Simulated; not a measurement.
## LiF (Fm-3m): I_F, q = −1

How does the lattice of LiF (Fm-3m) respond to I_F at charge −1, and which states lie at the filling edge? The model is a cell of 54 host atoms with 1 F taken out and 1 I put in.

Calculated with an electronic-structure code; plane-wave PAW DFT, PBEsol and HSE06; relaxation and single points of a defect supercell at fixed charge in a uniform background.

## 1. Starting point

The cell holds 54 atoms: 27 Li, 26 F and 1 I. Cell: a = 8.499 Å, b = 8.499 Å, c = 8.499 Å, α = 60.0°, β = 60.0°, γ = 60.0°. It derives from LiF (space group Fm-3m). Nearest the centre at fractional (0.500, 0.500, 0.500): I28 at 0.00 Å, Li29 at 2.00 Å, Li35 at 2.00 Å, Li51 at 2.00 Å, Li47 at 2.00 Å, Li45 at 2.00 Å, Li33 at 2.00 Å, F12 at 2.83 Å. The cell carries charge −1.

Structure file:

```xyz
54
Lattice="0.0000 6.0099 6.0099 6.0099 0.0000 6.0099 6.0099 6.0099 0.0000" Properties=species:S:1:pos:R:3 pbc="T T T"
Li    0.0000    0.0000    0.0000
F     2.0033    2.0033    2.0033
Li    2.0033    2.0033    0.0000
F     4.0066    4.0066    2.0033
Li    4.0066    4.0066    0.0000
F     6.0099    6.0099    2.0033
Li    2.0033    0.0000    2.0033
F     4.0066    2.0033    4.0066
Li    4.0066    2.0033    2.0033
F     6.0099    4.0066    4.0066
Li    6.0099    4.0066    2.0033
F     8.0132    6.0099    4.0066
Li    4.0066    0.0000    4.0066
F     6.0099    2.0033    6.0099
Li    6.0099    2.0033    4.0066
F     8.0132    4.0066    6.0099
Li    8.0132    4.0066    4.0066
F    10.0165    6.0099    6.0099
Li    0.0000    2.0033    2.0033
F     2.0033    4.0066    4.0066
Li    2.0033    4.0066    2.0033
F     4.0066    6.0099    4.0066
Li    4.0066    6.0099    2.0033
F     6.0099    8.0132    4.0066
Li    2.0033    2.0033    4.0066
F     4.0066    4.0066    6.0099
Li    4.0066    4.0066    4.0066
I     6.0099    6.0099    6.0099
Li    6.0099    6.0099    4.0066
F     8.0132    8.0132    6.0099
Li    4.0066    2.0033    6.0099
F     6.0099    4.0066    8.0132
Li    6.0099    4.0066    6.0099
F     8.0132    6.0099    8.0132
Li    8.0132    6.0099    6.0099
F    10.0165    8.0132    8.0132
Li    0.0000    4.0066    4.0066
F     2.0033    6.0099    6.0099
Li    2.0033    6.0099    4.0066
F     4.0066    8.0132    6.0099
Li    4.0066    8.0132    4.0066
F     6.0099   10.0165    6.0099
Li    2.0033    4.0066    6.0099
F     4.0066    6.0099    8.0132
Li    4.0066    6.0099    6.0099
F     6.0099    8.0132    8.0132
Li    6.0099    8.0132    6.0099
F     8.0132   10.0165    8.0132
Li    4.0066    4.0066    8.0132
F     6.0099    6.0099   10.0165
Li    6.0099    6.0099    8.0132
F     8.0132    8.0132   10.0165
Li    8.0132    8.0132    8.0132
F    10.0165   10.0165   10.0165
```

The host's dielectric constants go in as inputs: 2.09 for the electrons alone, 9.46 with the ions, from a response run on this crystal (DFPT, PBEsol) at that run's own cell.

The cell's shortest repeat is 8.5 Å.

Spin is on, and the cell's moment is fixed at 1 μB.

## 2. Relaxing the atoms, PBEsol

Random displacements of about 0.05 Å break the site symmetry at the start, so that the relaxation can reach a distorted minimum if there is one. Forces are taken at one point at (¼, ¼, ¼). The cell holds 1 electron more than the neutral one, with a uniform background that keeps it neutral on the whole. The electron count is odd, so at least one spin is unpaired; this run locks the moment at 1 μB.

qm1_M1.relax/input.yaml

```yaml
crystal:
  lattice:
    - [0.0, 2.00329385, 2.00329385]
    - [2.00329385, 0.0, 2.00329385]
    - [2.00329385, 2.00329385, 0.0]
  atoms:
    - { symbol: Li, position: [0.0, 0.0, 0.0] }
    - { symbol: F, position: [0.5, 0.5, 0.5] }
  supercell: [3, 3, 3]
  defects: [{ substitution: { at: 27, symbol: I } }]
total_charge: -1
basis:
  ecutwfc: 420
  xc_grid: 2
hamiltonian:
  xc: pbesol
  pseudopotentials: { kind: paw, paw: { folder: soft_1 }, xc_functional: pbe }
kpoints:
  mp_grid: { grid: [1, 1, 1], shift: [0.25, 0.25, 0.25] }
magnetization:
  spin_polarized: true
  initial_magnetization: 1
  spin_locking: { lock_magnetization: hard }
scf:
  occupations: { method: fixed }
  max_iter: 60
output:
  forces: true
  charged_corrections:
    epsilon: 2.09
    static_epsilon: 9.46
    defect_position: [0.5, 0.5, 0.5]
relax:
  f_tol: 0.02
  max_steps: 60
  random_displacement: { amplitude: 0.05, seed: 5047 }
checkpoint:
  write: "../qm1_M1.relax.run"
  compress: false
  write_wavefunctions: true
  write_every: 100000
```

Started as:

```
$ dft run input.yaml --threads 4 --pin off --max-ram 14131MiB --backend cpu --events-out ev --progress --plain --runs-dir out
```

Numbers of over 12 decimals in the logs are rounded to 6 here.

Output:

```text
[... repeated set-up lines and file paths are left out, and long positions are rounded to six places ...]
Engine: dft, aarch64-unknown-linux-gnu
Pseudopotentials: kind: paw
Pseudopotential: Li, paw, valence charge 3, recommended cutoff 420 eV (normal), soft_1/Li.paw
Pseudopotential: F, paw, valence charge 7, recommended cutoff 420 eV (normal), soft_1/F.paw
Pseudopotential: I, paw, valence charge 17, recommended cutoff 420 eV (normal), soft_1/I.paw
Functional definition: PBEsol
  exchange = pbesol_x
  correlation = pbesol_c
Crystal: 54 atoms, lattice volume = 434.138 Å³
Basis set: ecut = 420 eV, 8441 PW (Γ), exchange–correlation on 120×120×120 points (8 copies of the dense FFT grid, shifted against one another)
Bands: 195, of which v1, the nominal top of the filled ones, is band 141 counted from 1 (140 counted from 0)
Symmetry: 1 space group operations
k-points: 1
Non-local potential: Li, projectors of the file, l = 0: 3, l = 1: 2, l = 2: 1
Non-local potential: F, projectors of the file, l = 0: 2, l = 1: 2, l = 2: 1
Non-local potential: I, projectors of the file, l = 0: 2, l = 1: 2, l = 2: 2, l = 3: 1
PAW form: soft (Blöchl's): semilocal exchange-correlation on the pseudo side does not see the compensation charge
PAW frozen core: F, regenerated for the run's functional, and the local potential with it (the file was generated under x = pbe(κ = 0.804, μ = 0.219515), c = pbe(β = 0.066725))
PAW frozen core: I, regenerated for the run's functional, and the local potential with it (the file was generated under x = pbe(κ = 0.804, μ = 0.219515), c = pbe(β = 0.066725))
PAW one-centre angular grid: Li, 110 points (default); XC on 64 Gauss nodes
PAW one-centre angular grid: F, 110 points (default); XC on 64 Gauss nodes
PAW one-centre angular grid: I, 590 points (default); XC on 64 Gauss nodes
Initial density: superposition of atomic densities (chi_scale 0.1, normalization cell, long waves kept (reshape's long-wave potential 0.97 eV rms))
Starting moments: Σ|m| = 1 μB on 54 of 54 sites
Initial wavefunctions: pseudopotential atomic-orbital guess
Functional: x = pbesol(κ = 0.804, μ = 0.123457), c = pbesol(β = 0.046)
SCF iter   1: F=—  HF=-33803.331349 eV  |F-HF|=—  |Δ(HF+E_count)|=         —  Δρ=4.83e-2 (↑4.83e-2 ↓4.81e-2)  dr2=5.98e1  dr2_m=1.07e-1  M=1.000 μB ∫|m|=1.036 μB  β_m=0.30  ethr=3.10e-3  ⟨swp⟩=6.0  Hψ=1342  notcnv=0  defer=104
preconditioner: auto → Resta (q_TF=auto, 2.537 Å⁻¹)  ε∞=3.6  [insulator: Δε(μ)=0.116 eV  Ē_g=14.170 eV  n_scr=112 (ndim 8)  ℏωp=22.8 eV  f_vac=0.000  ε∞_Penn≈3.6]
spin=Collinear: Resta preconditioning applied to the charge; magnetization (m = ρ↑ − ρ↓) channel mixes plain (no charge-response kernel on spin).
SCF iter   2: F=—  HF=-33792.487893 eV  |F-HF|=—  |Δ(HF+E_count)|=    1.08e1  Δρ=2.65e-2 (↑2.60e-2 ↓2.65e-2)  dr2=2.38e1  dr2_m=4.37e-2  M=1.000 μB ∫|m|=1.032 μB  β_m=0.49  ethr=3.10e-3  ⟨swp⟩=4.5  Hψ=718  notcnv=0  defer=101
SCF iter   3: F=—  HF=-33786.693671 eV  |F-HF|=—  |Δ(HF+E_count)|=    5.79e0  Δρ=9.24e-3 (↑9.24e-3 ↓9.24e-3)  dr2=1.54e0  dr2_m=4.80e-2  M=1.000 μB ∫|m|=1.057 μB  β_m=0.55  ethr=3.10e-3  ⟨swp⟩=4.0  Hψ=865  notcnv=0  defer=102
SCF iter   4: F=—  HF=-33786.371941 eV  |F-HF|=—  |Δ(HF+E_count)|=   3.22e-1  Δρ=3.38e-3 (↑3.14e-3 ↓3.38e-3)  dr2=1.69e-1  dr2_m=6.91e-3  M=1.000 μB ∫|m|=1.040 μB  β_m=0.64  ethr=5.46e-4  ⟨swp⟩=2.5  Hψ=584  notcnv=0  defer=103
SCF iter   5: F=—  HF=-33786.370735 eV  |F-HF|=—  |Δ(HF+E_count)|=   1.21e-3  Δρ=1.27e-3 (↑1.18e-3 ↓1.27e-3)  dr2=1.79e-2  dr2_m=3.62e-4  M=1.000 μB ∫|m|=1.031 μB  β_m=0.67  ethr=6.02e-5  ⟨swp⟩=3.5  Hψ=637  notcnv=0  defer=105
SCF iter   6: F=—  HF=-33786.373340 eV  |F-HF|=—  |Δ(HF+E_count)|=   2.60e-3  Δρ=5.13e-4 (↑5.13e-4 ↓4.73e-4)  dr2=2.85e-3  dr2_m=5.87e-5  M=1.000 μB ∫|m|=1.031 μB  β_m=0.74  ethr=6.37e-6  ⟨swp⟩=2.5  Hψ=523  notcnv=0  defer=105
SCF iter   7: F=—  HF=-33786.374214 eV  |F-HF|=—  |Δ(HF+E_count)|=   8.74e-4  Δρ=6.55e-5 (↑6.33e-5 ↓6.55e-5)  dr2=7.25e-5  dr2_m=1.81e-6  M=1.000 μB ∫|m|=1.031 μB  β_m=0.87  ethr=1.01e-6  ⟨swp⟩=2.0  Hψ=471  notcnv=0  defer=105
SCF iter   8: F=—  HF=-33786.374252 eV  |F-HF|=—  |Δ(HF+E_count)|=   3.81e-5  Δρ=4.21e-5 (↑4.01e-5 ↓4.21e-5)  dr2=1.68e-5  dr2_m=1.09e-7  M=1.000 μB ∫|m|=1.031 μB  β_m=0.80  ethr=3.56e-9  ⟨swp⟩=4.0  Hψ=1125  notcnv=0
SCF iter   9: F=-33786.374248 eV  HF=-33786.374250 eV  |F-HF|=1.70e-6  |Δ(HF+E_count)|=   2.56e-6  Δρ=1.49e-5 (↑1.49e-5 ↓1.45e-5)  dr2=2.41e-6  dr2_m=1.79e-8  M=1.000 μB ∫|m|=1.031 μB  ethr=3.56e-9  ⟨swp⟩=3.0  Hψ=902  notcnv=0
SCF 1 converged in 9 iterations: F = -33786.374248 eV  dr2 = 2.41e-6
  greatest PAW one-centre occupation: 1.000 electrons in one spin orbital (limit 2), on the Li atom at site 44 (counted from 0), in its partial waves of l = 0
relax step   1: F+E_penalty+E_count = -33786.37424794 eV  Δ(F+E_penalty+E_count) = +0.000e0 eV  max|allowed force component| = 6.623e0 eV/Å  Δτ_max = 0.0000 Å  (9 SCF iters, dr2 threshold 1.00e-5 eV, accepted)
[... the SCF cycles and remarks between the steps are left out from here to the last step ...]
relax step   2: F+E_penalty+E_count = -33790.28191386 eV  Δ(F+E_penalty+E_count) = -3.908e0 eV  max|allowed force component| = 2.670e0 eV/Å  Δτ_max = 0.1884 Å  (6 SCF iters, dr2 threshold 1.00e-4 eV, accepted)
relax step   3: F+E_penalty+E_count = -33791.58254816 eV  Δ(F+E_penalty+E_count) = -1.301e0 eV  max|allowed force component| = 1.339e-1 eV/Å  Δτ_max = 0.1985 Å  (6 SCF iters, dr2 threshold 1.00e-4 eV, accepted)
relax step   4: F+E_penalty+E_count = -33791.62548931 eV  Δ(F+E_penalty+E_count) = -4.294e-2 eV  max|allowed force component| = 4.972e-2 eV/Å  Δτ_max = 0.1942 Å  (7 SCF iters, dr2 threshold 1.12e-6 eV, accepted)
relax step   5: F+E_penalty+E_count = -33791.62731705 eV  Δ(F+E_penalty+E_count) = -1.828e-3 eV  max|allowed force component| = 4.244e-2 eV/Å  Δτ_max = 0.0303 Å  (6 SCF iters, accepted)
SCF iter   1: F=—  HF=-33791.626102 eV  |F-HF|=—  |Δ(HF+E_count)|=         —  Δρ=9.44e-4 (↑8.69e-4 ↓9.44e-4)  dr2=5.01e-3  dr2_m=2.34e-5  M=1.000 μB ∫|m|=1.030 μB  β_m=0.30  ethr=1.81e-5  ⟨swp⟩=6.0  Hψ=740  notcnv=0  defer=105
SCF iter   2: F=—  HF=-33791.627285 eV  |F-HF|=—  |Δ(HF+E_count)|=   1.18e-3  Δρ=6.80e-4 (↑6.24e-4 ↓6.80e-4)  dr2=2.70e-3  dr2_m=1.25e-5  M=1.000 μB ∫|m|=1.030 μB  β_m=0.65  ethr=1.78e-6  ⟨swp⟩=1.0  Hψ=406  notcnv=0  defer=105
SCF iter   3: F=—  HF=-33791.628598 eV  |F-HF|=—  |Δ(HF+E_count)|=   1.31e-3  Δρ=5.94e-5 (↑5.94e-5 ↓5.91e-5)  dr2=4.07e-5  dr2_m=2.54e-7  M=1.000 μB ∫|m|=1.030 μB  β_m=0.61  ethr=9.62e-7  ⟨swp⟩=2.0  Hψ=580  notcnv=0  defer=105
SCF iter   4: F=—  HF=-33791.629155 eV  |F-HF|=—  |Δ(HF+E_count)|=   5.58e-4  Δρ=2.58e-5 (↑2.55e-5 ↓2.58e-5)  dr2=6.54e-6  dr2_m=6.32e-8  M=1.000 μB ∫|m|=1.030 μB  β_m=0.80  ethr=1.45e-8  ⟨swp⟩=2.0  Hψ=491  notcnv=0  defer=105
SCF iter   5: F=—  HF=-33791.629159 eV  |F-HF|=—  |Δ(HF+E_count)|=   3.50e-6  Δρ=5.26e-6 (↑4.91e-6 ↓5.26e-6)  dr2=3.63e-7  dr2_m=3.05e-9  M=1.000 μB ∫|m|=1.030 μB  β_m=0.88  ethr=2.33e-9  ⟨swp⟩=2.0  Hψ=575  notcnv=0  defer=105
SCF iter   6: F=-33791.629159 eV  HF=-33791.629159 eV  |F-HF|=1.27e-9  |Δ(HF+E_count)|=   2.03e-7  Δρ=1.35e-6 (↑1.35e-6 ↓1.34e-6)  dr2=2.12e-8  dr2_m=1.99e-10  M=1.000 μB ∫|m|=1.030 μB  ethr=3.56e-11  ⟨swp⟩=4.0  Hψ=966  notcnv=0
SCF 6 converged in 6 iterations: F = -33791.629159 eV  dr2 = 2.12e-8
relax step   6: F+E_penalty+E_count = -33791.62915906 eV  Δ(F+E_penalty+E_count) = -1.842e-3 eV  max|allowed force component| = 6.681e-3 eV/Å  Δτ_max = 0.0241 Å  (6 SCF iters, accepted)
NSCF: frozen V_eff on 1 k-points
the band table was solved once a step of the walk had ended and its energy, with any forces and stress, was formed, with the checks that follow a solve (1895 applications of the Hamiltonian). They found nothing against the state; [...]
SCF converged after 6 iterations
Stability checked in part: among states of this total moment the steps that led to this state did not find it unstable. No probe was made; neither looks for a lower state of another moment (fixed_total_moment; see scf.lower_state_search)
Magnetization: 1.0000 μB (141.0000 up, 140.0000 down)
Absolute magnetization: 1.0333 μB (∫|ρ↑−ρ↓|, with the PAW one-centre terms)
Spin contamination: 0.0005 ħ² per cell (⟨S²⟩ above its minimum at these occupations)
Per-site moments (μB) at R_I (Å): [(0.00511596, 0.794413), (0.0037248, 0.817080), (0.00589007, 0.786395), [... 51 left out ...]
Free energy (F): -33791.629159 eV
Harris-Foulkes:  -33791.629159 eV  (|F-HF|=1.27e-9)
Internal energy: -33791.629159 eV  (E = F + TS)
E sigma→0 (E₀):  -33791.629159 eV
Fermi energy:    11.126518 (↑ 11.126518, ↓ 4.374223) eV
--- Per-component energies (eV) ---
  E_band       = -3278.654506
  E_kinetic    = 5832.413761
  E_local      = -18387.904900  (includes V_loc(G=0)·N_el)
  E_nonlocal   = 1882.223368
  E_hartree    = 6553.835448
  E_xc         = -2366.890615
  E_vxc        = -3031.135058  (∫ρ·V_xc dr)
  E_paw        = -10478.618680  (= ΣΔE_a)
  E_vpaw       = -2681.948190  (= ΣTr[D̂ρ^β])
  E_aug_tail   = 0.023070  (compensation charges beyond the density's cutoff)
  E_ewald      = -16828.226257
  E_core_change = 1.515645  (= ΣΔE_core)
  E_smearing   = -0.000000  (= −TS)
  E_closure    = 0.000000  (closes the sum)
  E_deformation_potential = -16.635215  (in the stress; not in F)
  Σ components = -33791.629159   (vs F -33791.629159, Δ=0.00e0)
--- Forces (eV/Å), atoms counted from 1 ---
  atom   1  Li     0.00018232     0.00004188    -0.00024864
  atom   2  F     -0.00246063    -0.00050156    -0.00059875
  [... 7 atoms left out ...]
  atom  10  F     -0.00004004    -0.00638111     0.00583824
  [... 13 atoms left out ...]
  atom  24  F      0.00128021     0.00287013     0.00248912
  [... 3 atoms left out ...]
  atom  28  I      0.00067980     0.00002871     0.00007259
  atom  29  Li     0.00093607     0.00193076     0.00109849
  [... 2 atoms left out ...]
  atom  32  F     -0.00128122    -0.00295433    -0.00225771
  atom  33  Li    -0.00082251     0.00523898    -0.00130129
  [... 1 atom left out ...]
  atom  35  Li    -0.00434521    -0.00058497     0.00036280
  [... 9 atoms left out ...]
  atom  45  Li     0.00356963     0.00087562    -0.00092705
  [... 1 atom left out ...]
  atom  47  Li     0.00051056    -0.00557642     0.00100262
  [... 3 atoms left out ...]
  atom  51  Li    -0.00104121    -0.00156791    -0.00013010
  [... 3 atoms left out ...]
  max |Σ_I F_I| component: 3.30e-6 eV/Å
--- Charged-cell corrections in eV (Makov–Payne, q = -1.000 e, ε = 9.460) ---
  F (periodic)     = -33791.629159  (uncorrected; the corrections below are reported, never added to it)
  E_corr1          = +0.290309  (monopole, q²α_M/2εL)
  F Makov-Payne    = -33791.338850  (F + E_corr1; no measured alignment; for a localised charge, not one spread in a band: unchecked)
  no potential alignment in this run, which stands beside a crystal: run the host's input off dft write-host-input, and read the two finished runs by dft place-levels (neither reads a slab, a wire or a sheet, whose cell leaves a vacuum)
--- Band table (eV) ---
  k-point 0 ↑: bands = ["-38.5475", "-38.5462", "-38.5315", "-38.5241", [... 187 left out ...] "19.0764", "19.1235", "19.2872", "19.3954"]
  k-point 0 ↓: bands = ["-38.5339", "-38.5323", "-38.5167", "-38.5096", [... 187 left out ...] "19.2127", "19.2404", "19.3976", "19.4962"]
--- Relaxed structure (6 steps of the walk, 6 accepted, 0 SCFs on fresh bases) ---
  F+E_penalty+E_count = -33791.62915906 eV   max|allowed force component| = 6.681e-3 eV/Å
  atoms:
    - { symbol: Li, position: [9.005273123290288e-5, -0.000224, 0.000290] }
    - { symbol: F, position: [0.166471, 0.167509, 0.165622] }
    [... 7 atoms left out ...]
    - { symbol: F, position: [0.153542, 0.495162, 0.503676] }
    [... 13 atoms left out ...]
    - { symbol: F, position: [0.506372, 0.150971, 0.845835] }
    [... 3 atoms left out ...]
    - { symbol: I, position: [0.500080, 0.499629, 0.500248] }
    - { symbol: Li, position: [0.304708, 0.304318, 0.673428] }
    [... 2 atoms left out ...]
    - { symbol: F, position: [0.493878, 0.848605, 0.154769] }
    - { symbol: Li, position: [0.304949, 0.715666, 0.304429] }
    [... 1 atom left out ...]
    - { symbol: Li, position: [0.305090, 0.674924, 0.715950] }
    [... 9 atoms left out ...]
    - { symbol: Li, position: [0.695269, 0.325171, 0.283883] }
    [... 1 atom left out ...]
    - { symbol: Li, position: [0.695218, 0.284230, 0.696088] }
    [... 3 atoms left out ...]
    - { symbol: Li, position: [0.695162, 0.695358, 0.326895] }
    [... 3 atoms left out ...]
```

Elapsed: 47 s, on 4 threads of Arm Neoverse V1, shared host; peak memory 1.2 GiB; 3 min of CPU time.

The steps of the relaxation:

```tsv
step	energy less that of the first step (eV)	largest force component (eV/Å)
1	0.0000	6.6228
2	-3.9077	2.6699
3	-5.2083	0.1339
4	-5.2512	0.0497
5	-5.2531	0.0424
6	-5.2549	0.0067
```

The atoms that moved most (Å, from the sites as typed, ahead of the random displacement):

```tsv
atom	dx	dy	dz	length
Li29	-0.134	-0.133	-0.346	0.394
Li51	0.133	0.131	0.344	0.392
Li45	-0.347	-0.127	0.123	0.389
Li33	0.120	-0.346	0.124	0.387
Li47	-0.119	0.347	-0.123	0.386
Li35	0.345	0.125	-0.120	0.386
F24	-0.020	0.112	-0.055	0.126
F32	0.020	-0.110	0.056	0.125
```

The largest force component ends at 0.0067 eV/Å, within the tolerance of 0.02 eV/Å. The energy fell by 5.25 eV, counted from the randomly displaced start.

Neighbours of I28 at the end:

```tsv
atom	distance (Å)
Li29	2.356
Li45	2.356
Li47	2.356
Li33	2.356
Li35	2.356
Li51	2.356
F40	2.949
F12	2.949
F44	2.950
F10	2.950
F16	2.950
F46	2.950
F22	2.950
F26	2.950
F24	2.951
F30	2.951
```

(Continued in part 2 of 3.)

[Logs are printed without paths, hosts, clocks, repeated set-up lines and the standing remarks that a program may print on its own settings, such as how far it seeks lower states.]

[Hosts, paths, dates, database ids (printed as entryN), source tags and the programs' standing remarks are cut or masked in the printed files.]

[A defect's name tells the site on which it was built; relaxed atoms can leave that site.]

[For some hosts the program warned that the k-mesh of the response run may be too coarse for force constants and the static dielectric constant; such warnings are not shown here.]
